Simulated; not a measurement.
# Charge state −1 of C_Si (site 2) in SiC (P6_3mc), part 2 of 2

One charge state (−1) of a antisite in SiC (P6_3mc), run in a cell of 108 host atoms with 1 Si taken out and 1 C put in.

Plane-wave PAW DFT, r2SCAN; relaxation and single points of a defect supercell at fixed charge in a uniform background.

So far: The starting structure; Relaxing the atoms, r2SCAN.

## (2) Relaxing the atoms, r2SCAN (continued)

Level of this step: plane-wave PAW DFT, r2SCAN; relaxation of all atoms of a defect supercell at fixed charge in a uniform background; PAW set soft_1.

The steps of the relaxation:

```
step  energy less that of the first step (eV)  largest force component (eV/Å)
   1                                   0.0000                          2.5412
   2                                  -3.3362                          1.6500
   3                                  -4.4931                          0.3032
   4                                  -4.5092                          0.0970
   5                                  -4.5087                          0.0931
   6                                  -4.5112                          0.0150
```

Relaxation step 5 was tried and not accepted.

The atoms that moved most (Å, from the sites as typed, ahead of the random displacement, the mean shift of all atoms taken out):

```
atom      dx      dy      dz  length
 C59  -0.003   0.003   0.208   0.208
 C57   0.163  -0.094  -0.068   0.199
 C93  -0.153  -0.099  -0.069   0.195
 C45   0.008   0.181  -0.068   0.194
Si49   0.045  -0.029  -0.039   0.066
Si89  -0.024   0.014   0.052   0.059
Si85  -0.020  -0.029  -0.041   0.054
Si53   0.008   0.015   0.050   0.053
```

The largest force component ends at 0.0150 eV/Å, within the tolerance of 0.02 eV/Å. The energy fell by 4.51 eV, counted from the randomly displaced start.

Neighbours of C51 at the end:

```
 atom  distance (Å)
  C59         1.673
  C93         1.690
  C57         1.691
  C45         1.692
 Si89         3.017
 Si49         3.025
 Si53         3.030
Si101         3.031
 Si85         3.032
 Si37         3.036
 Si99         3.044
 Si87         3.045
  Si3         3.045
 Si39         3.046
 Si63         3.050
 Si15         3.050
```

Among the atoms that came to bonding distance: C45–C51 1.69 Å (from 1.88); C57–C51 1.69 Å (from 1.88); C59–C51 1.67 Å (from 1.89).

## (3) Levels and charges at this geometry

The relaxed structure is kept and the sampling changed to a 2×2×2 shifted mesh. This run also reports how far each state near the gap is spread, and the spin density at the nuclei.

The sampling is now a 2×2×2 shifted mesh.

The input, qm1_M1.point/input.yaml:

```yaml
crystal:
  checkpoint: "../qm1_M1.relax.run"
  host: checkpoint
total_charge: -1
basis:
  ecutwfc: 500
  xc_grid: 2
hamiltonian:
  xc: r2scan
  pseudopotentials: { kind: paw, paw: { folder: soft_1 } }
kpoints:
  mp_grid: { grid: [2, 2, 2], shift: [0.5, 0.5, 0.5] }
magnetization:
  spin_polarized: true
  initial_magnetization: 1
  spin_locking: { lock_magnetization: hard }
scf:
  occupations: { method: fermi_dirac, width: 0.01 }
  max_iter: 100
output:
  forces: true
  eigenvalues: true
  charged_corrections:
    epsilon: [7.09, 7.09, 7.35]
    static_epsilon: [10.43, 10.43, 10.95]
    defect_position: [0.555556, 0.444444, 0.666501]
  eigenstates: { localisation: true }
  populations: true
  efg: {}
checkpoint:
  read: "../qm1_M1.relax.run"
  write: "../qm1_M1.point.run"
  compress: false
  write_wavefunctions: false
  write_every: 100000
```

Run with:

```bash
dft run input.yaml --threads 8 --pin off --max-ram 15073MiB --backend cpu --events-out ev --progress --plain --runs-dir out
```

Numbers of over 12 decimals in the logs are rounded to 6 here.

Output:

```text
[...]
crystal.checkpoint: the structure is that of <dir>, a `relax` run, at its step 6: its result, under r2scan at a charge of -1 e; 108 atoms read, 0 with a starting moment; crystal.structure_sha256 for this input is
[...]
Crystal: 108 atoms, lattice volume = 1116.095 Å³
Basis set: ecut = 500 eV, 28399 PW (Γ), exchange–correlation on 144×144×240 points (8 copies of the dense FFT grid, shifted against one another)
Bands: 325, of which v1, the nominal top of the filled ones, is band 217 counted from 1 (216 counted from 0)
Symmetry: 1 space group operations
[...]
k-points: 4 of 8 (time reversal used)
[...]
Stability of the state it starts from, as read at its close in the collinear treatment: not read, because the mixer in use, unlike msr1, does not test its closes by its own steps (another_mixer); its run was given moments
Starting moments: Σ|m| = 1 μB on 108 of 108 sites; this step starts from the density that it was given
[...]
SCF iter   1: F=—  HF=-47728.475189 eV  |F-HF|=—  |Δ(HF+E_count)|=         —  Δρ=1.54e-3 (↑1.48e-3 ↓1.54e-3)  dr2=7.30e-2  dr2_τ=1.13e-3  dr2_m=1.41e-3  M=1.000 μB ∫|m|=1.072 μB  β_m=1.20  ethr=1.71e-5  ⟨swp⟩=8.2  Hψ=19360  notcnv=0  defer=1
[...]
spin=Collinear: Kerker preconditioning applied to the charge; magnetization (m = ρ↑ − ρ↓) channel mixes plain (no charge-response kernel on spin).
SCF iter   2: F=—  HF=-47728.486329 eV  |F-HF|=—  |Δ(HF+E_count)|=   1.11e-2  Δρ=1.11e-3 (↑1.07e-3 ↓1.11e-3)  dr2=4.11e-2  dr2_τ=1.20e-4  dr2_m=1.48e-4  M=1.000 μB ∫|m|=1.069 μB  β_m=1.20  ethr=1.69e-5  ⟨swp⟩=4.8  Hψ=5004  notcnv=0  defer=1  κ⁻¹=1.0e0(r=1)
[...]
SCF iter  16: F=-47728.488943 eV  HF=-47728.488943 eV  |F-HF|=3.23e-8  |Δ(HF+E_count)|=   1.19e-8  Δρ=8.66e-7 (↑8.66e-7 ↓8.59e-7)  dr2=5.97e-8  dr2_τ=1.39e-10  dr2_m=3.78e-10  M=1.000 μB ∫|m|=1.074 μB  ethr=2.31e-11  ⟨swp⟩=6.9  Hψ=8520  notcnv=0
SCF 1 converged in 16 iterations: F = -47728.488943 eV  dr2 = 5.97e-8
[...]
this state was not tested for a lower state beside it, because the mixer in use, unlike msr1, does not test its closes by its own steps (another_mixer; see scf.mixing.algorithm and scf.lower_state_search)
SCF converged after 16 iterations
Magnetization: 1.0000 μB (217.0000 up, 216.0000 down)
Absolute magnetization: 1.0774 μB (∫|ρ↑−ρ↓|, with the PAW one-centre terms)
[...]
Per-site moments (μB) at R_I (Å): [(0.00182888, 0.776025), (0.00199386, 0.775902), (0.00454551, 0.774195), [... 105 left out ...]
Free energy (F): -47728.488943 eV
[...]
Internal energy: -47728.482458 eV  (E = F + TS)
E sigma→0 (E₀):  -47728.485700 eV
Entropy (-TS):   -0.006485 eV (-0.060 meV/atom)
Fermi energy:    12.032761 (↑ 12.068580, ↓ 10.652977) eV
[...]
--- Forces (eV/Å), atoms counted from 1 ---
  atom   1  Si     0.00483337    -0.00946501    -0.00515952
  atom   2  Si     0.00495331    -0.00678580     0.02526815
  [... 42 atoms left out ...]
  atom  45  C     -0.11717536    -0.06312555    -0.03412584
  [... 3 atoms left out ...]
  atom  49  Si     0.01699277    -0.00420635     0.00576161
  [... 1 atom left out ...]
  atom  51  C     -0.00677287    -0.00890755     0.03894988
  [... 1 atom left out ...]
  atom  53  Si     0.05240227    -0.09170636     0.13037423
  [... 3 atoms left out ...]
  atom  57  C     -0.08880894     0.04513562    -0.05384463
  [... 1 atom left out ...]
  atom  59  C     -0.05181826     0.03004126    -0.05974876
  [... 25 atoms left out ...]
  atom  85  Si     0.00206823     0.01254141     0.05174156
  [... 3 atoms left out ...]
  atom  89  Si     0.09029177    -0.04212963     0.05809322
  [... 3 atoms left out ...]
  atom  93  C     -0.00688835     0.15384405    -0.02786564
  [... 7 atoms left out ...]
  atom 101  Si     0.11063749    -0.01659087     0.13425500
  [... 7 atoms left out ...]
  max |Σ_I F_I| component: 6.70e-2 eV/Å
--- PAW observables at the nuclei: V_zz in 10²¹ V/m², potentials from the cell's mean, atoms counted from 1 ---
  [... 88 lines on atoms farther from the defect left out ...]
  atom  45  C  V_zz =    +2.296456   η = 0.0693   by run symmetry: allowed
            electrostatic potential = -417.566710 V   contact ρ = 865.610138 e/Å³   contact ρ_s (e/Å³): all electrons +0.142358, valence +0.134218
  [... 6 lines on atoms farther from the defect left out ...]
  atom  49  Si V_zz =    +0.572209   η = 0.3872   by run symmetry: allowed
[...]
atom  51  C  V_zz =    -0.107464   η = 0.2490   by run symmetry: allowed
[...]
atom  53  Si V_zz =    +0.644678   η = 0.3924   by run symmetry: allowed
[...]
atom  57  C  V_zz =    +2.291625   η = 0.0233   by run symmetry: allowed
[...]
atom  59  C  V_zz =    +2.192372   η = 0.0081   by run symmetry: allowed
[...]
atom  85  Si V_zz =    +0.655357   η = 0.4335   by run symmetry: allowed
[...]
atom  89  Si V_zz =    +0.568916   η = 0.0607   by run symmetry: allowed
[...]
atom  93  C  V_zz =    +2.287106   η = 0.0724   by run symmetry: allowed
[...]
atom 101  Si V_zz =    +0.655166   η = 0.4125   by run symmetry: allowed
[...]
F Makov-Payne    = n/a  (the rows are of the electrons' constant alone; dft place-levels tells what screens the charge)
[...]
--- Band table (eV; the first three rows and the last of 8) ---
[...]
[... further k-points left out ...]
--- Löwdin populations: 108 sites ---
  site symbol       q [e]    m [muB]
     0     Si      2.9395     0.0079
     1     Si      2.9451     0.0089
  [... 42 atoms left out ...]
    44      C      4.7013     0.0066
  [... 3 atoms left out ...]
    48     Si      2.9653     0.0068
  [... 1 atom left out ...]
    50      C      3.9005     0.0131
  [... 1 atom left out ...]
    52     Si      2.9804     0.0121
  [... 3 atoms left out ...]
    56      C      4.7003     0.0056
  [... 1 atom left out ...]
    58      C      4.7011     0.0042
  [... 25 atoms left out ...]
    84     Si      2.9667     0.0070
  [... 3 atoms left out ...]
    88     Si      2.9811     0.0107
  [... 3 atoms left out ...]
    92      C      4.7009     0.0065
  [... 7 atoms left out ...]
   100     Si      2.9803     0.0121
  [... 7 atoms left out ...]
  spilling = 0.010324 (of n_electrons = 433.000000)
```

Elapsed: 5.4 min, on 8 threads of Arm Neoverse V1, shared host; peak memory 11 GiB.

Reading the cycles: dr2 is the Hartree energy of the density residual (eV), the measure of convergence; HF is the Harris–Foulkes estimate of the energy, which meets the free energy F at convergence.

Under r2SCAN at a 2×2×2 shifted mesh the largest force component on this structure is 0.21 eV/Å, so it isn't at rest in these settings.

From eigenstates.tsv, first k-point; energies on the run's zero. The participation number counts the atoms that a state is spread over, of 108; bands count from 0.

```
spin  band  energy (eV)  occupation  participation  largest share on  share
down   210        8.610        1.00           75.2               C45   0.03
down   211        8.720        1.00           73.6               C79   0.02
down   212        8.853        1.00           75.0               C19   0.02
down   213        8.868        1.00           70.8               C45   0.03
down   214        8.960        1.00           81.9               C93   0.02
down   215        9.092        1.00           80.3               C93   0.02
down   216       12.126        0.00          100.3              Si87   0.02
down   217       12.203        0.00           92.9              Si28   0.02
down   218       12.433        0.00           94.9              Si39   0.02
down   219       12.526        0.00           89.5              Si87   0.02
down   220       12.715        0.00          104.5              Si49   0.01
  up   211        8.711        1.00           73.4               C79   0.02
  up   212        8.844        1.00           75.0               C19   0.02
  up   213        8.860        1.00           71.0               C45   0.03
  up   214        8.950        1.00           82.0               C93   0.02
  up   215        9.086        1.00           80.4               C93   0.02
  up   216       12.071        0.44          100.2              Si87   0.02
  up   217       12.162        0.00           92.7              Si28   0.02
  up   218       12.378        0.00           94.7              Si39   0.02
  up   219       12.484        0.00           89.0              Si87   0.02
  up   220       12.671        0.00          104.7              Si64   0.01
  up   221       13.162        0.00           87.9               C51   0.04
```

Löwdin populations of the atoms near the centre, and their excess over far atoms of the same element, which can also hold differences between inequivalent host sites (the log counts sites from 0):

```
atom  distance from the centre (Å)  electrons  excess
 C51                          0.00      3.901  -1.080
 C59                          1.68      4.701  -0.279
 C57                          1.69      4.700  -0.280
 C45                          1.69      4.701  -0.279
 C93                          1.69      4.701  -0.279
Si89                          3.02      2.981   0.025
Si49                          3.02      2.965   0.010
Si53                          3.03      2.980   0.025
```

The atoms' spheres hold 0.19 of the 1 μB, none over 0.01 μB.

Isotropic hyperfine couplings from the contact spin densities (Fermi contact term with core polarisation, no dipolar part), the largest:

```
atom  isotope  distance from the centre (Å)  contact spin density (e/Å³)  A (MHz)
 C45      13C                          1.69                        0.142     23.7
 C93      13C                          1.69                        0.141     23.5
 C51      13C                          0.00                        0.115     19.2
 C57      13C                          1.69                        0.113     18.9
 C33      13C                          4.74                        0.106     17.6
 C60      13C                          5.94                       0.0964     16.1
 C35      13C                          5.65                       0.0960     16.0
 C59      13C                          1.68                       0.0954     15.9
C108      13C                          6.69                       0.0931     15.5
 C12      13C                          6.69                       0.0929     15.5
```

From the caveats of place-levels on the r2SCAN run of this state at a 2×2×2 shifted mesh, each cut to its opening words:

- charge −1 (1 μB): it parts from the run at its places by a charge that spreads by about 7.1 Å along one vector (2.6 Å or more is wide), by its potential at epsilon [7.09, 7.09, [...]
- charge −1 (1 μB): a band-filling correction moves a carrier to the host's band edge, which changes its energy by -0.389 eV
- charge −1 (1 μB): its alignment with the host at atomic sites is doubtful: the mean over the far sites moves by -0.0993 eV from their farther parts to their nearer, more than [...]
- charge −1 (1 μB): the host's ions (past the first shell or, of a walk that freed a part, those that it held) aren't shown at rest: they stand up to 0.060 Å off their sites, 1.89 [...]
- charge −1 (1 μB): its sublattices stand up to 0.0164 Å off the host's, which by the two runs' forces adds about +0.02 eV to its energy against the host's, and moves the band [...]
- charge −1 (1 μB): its moments are held at its close (magnetization.spin_locking), by a field of 0.036 eV a Bohr magneton, and its energy and levels are of the state that this [...]
- charge −1 (1 μB): flagged: stability check not made

## (4) Summary of results

| Property | Result |
| --- | --- |
| charge | −1 |
| total moment | 1.00 μB, locked in the input |
| energy gained in the first finished relaxation of this state as set up | 4.51 eV, from the randomly displaced start |
| largest displacement from the ideal sites | 0.21 Å |
| neighbours of C51 | C 1.67, C 1.69, C 1.69, C 1.69, Si 3.02, Si 3.03, Si 3.03, Si 3.03, Si 3.03, Si 3.04, Si 3.04, Si 3.04, Si 3.04, Si 3.05 Å |
| move of C51 off its site | 0.01 Å |
| states at the filling edge | filled in part |

**Reading.** At charge −1 the cell relaxes by 4.51 eV from its start (a figure that depends in part on that start) in its first finished relaxation; after the last one (r2SCAN) atoms stand up to 0.21 Å from the ideal sites. place-levels (r2SCAN) holds charge −1 at 1 μB, and puts (0/−1) at 2.41 eV (with band filling) and (−1/−2) at 2.44 eV (with band filling) above the valence top, with a gap of 2.37 eV. The energy fell by 4.511 eV from the randomly displaced start; against the sites as typed, C59 ends farthest off, by 0.21 Å, once the mean shift is taken out. Against a neutral run at the same places, place-levels reads the difference in charge as wide (7.10 Å where it is widest against the cell, wide from 2.62 Å); the carrier so read can be that of either run. Under r2SCAN at a 2×2×2 shifted mesh, some levels at the filling edge are filled in part, under a smearing of 0.01 eV. Under r2SCAN at a 2×2×2 shifted mesh, the place-levels run that reads this state adds a band-filling term of -0.39 eV, which it does where it finds carriers beyond a band edge of the host. Under r2SCAN the spin or a carrier reads as spread out; as far as it is, those hyperfine couplings shrink as the cell grows and aren't those of a centre alone. What this leaves open: r2SCAN makes the gap too small and tends to spread out bound carriers; force components of up to 0.21 eV/Å remain in a run at the final settings.

[Logs are printed without paths, hosts, clocks, repeated set-up lines and the standing remarks that a program may print on its own settings, such as how far it seeks lower states.]

[Hosts, paths, dates, database ids (printed as entryN), source tags and the programs' standing remarks are cut or masked in the printed files.]

[A defect's name tells the site on which it was built; relaxed atoms can leave that site.]

[For some hosts the program warned that the k-mesh of the response run may be too coarse for force constants and the static dielectric constant; such warnings are not shown here.]
